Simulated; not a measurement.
# AlP (F-43m): optical mode 2 T2, singlet against strain, fitted and tested on a withheld row

The database entry behind the starting cell differs from later determinations by our own check (0.1 to 0.3 % short, probably kX units), so it need not match the best structure at ambient conditions.

System: AlP (F-43m), 1 Al and 1 P in the cell. From the study “AlP (F-43m): modes against biaxial strain in the (111) plane”.

Method: DFT LDA, scalar-relativistic, plane waves, PAW; PAW set soft_1. Settings shared by all rows: cutoff 420 eV. These are harmonic frequencies at zero temperature: anharmonic shifts, linewidths and thermal expansion are left out. The PAW files were made for PBE; the program adapts parts of them to the functional of the run, but their partial waves stay those of PBE, an approximation that was not tested in this session. Only the zone centre was solved, so an instability at another wavevector cannot show here.

Without the LO-TO term; optical modes are counted from below at rest and tracked from member to member by their patterns, and modes that stay within 0.3 cm⁻¹ of each other stand once; labels, where given, are those at rest; the edges not held and the atoms are relaxed in each cell.

Computed values, one withheld:

```tsv
strain (%)	optical mode 2 T2, singlet (cm⁻¹)
-4	467.05
-3	?
-2	452.18
-1	445.79
0	440.13
1	435.23
2	431.06
3	427.57
4	424.73
```

**Question.** Choose a law, fit it, and give the withheld optical mode 2 T2, singlet (strain = -3 %).

**Law.** A mode that keeps its pattern shifts smoothly with strain, linearly at first; a cubic holds the slope and its change. In symbols, ω = c0 + c1 x + c2 x² + c3 x³, x in %, with optical mode 2 T2, singlet in cm⁻¹.

**Fit.** Least squares on 8 rows gives c0 = 440.16, c1 = -5.2725, c2 = 0.35889 and c3 = -0.0010287.

```tsv
strain (%)	computed	fit	computed − fit
-4	467.05	467.058	-0.008
-2	452.18	452.149	0.031
-1	445.79	445.792	-0.002
0	440.13	440.160	-0.030
1	435.23	435.245	-0.015
2	431.06	431.042	0.018
3	427.57	427.545	0.025
4	424.73	424.746	-0.016
```

At zero strain the mode shifts by -5.27 cm⁻¹, or -1.2 %, for each percent of strain.

**Prediction.** At strain = -3 % the law predicts 459.235 cm⁻¹. The computed value is 459.26 cm⁻¹, 0.025 above the prediction (under 0.1 % of it). The row lies between fitted rows, so this is an interpolation. The miss is about equal to the rms residual of the fit, 0.021.

Wall times in the study that this comes from, which may hold more runs than are used here (LDA, AlP, 2 atoms, cutoff 420 eV), all on 4 threads of Intel Xeon Platinum 8488C (Sapphire Rapids), shared host:

| run | k-mesh | runs | wall time |
| --- | --- | --- | --- |
| cell relaxation | 8×8×8 | 1 | 1.4 s |
| cell relaxation | 12×12×12 | 9 | 1.3 to 7.4 s each |
| DFPT phonons | 12×12×12 | 9 | 11 to 16 s each |

[Logs are printed without paths, hosts, clocks, repeated set-up lines and the standing remarks that a program may print on its own settings, such as how far it seeks lower states.]

[Hosts, paths, dates, database ids (printed as entryN), source tags and the programs' standing remarks are cut or masked in the printed files.]
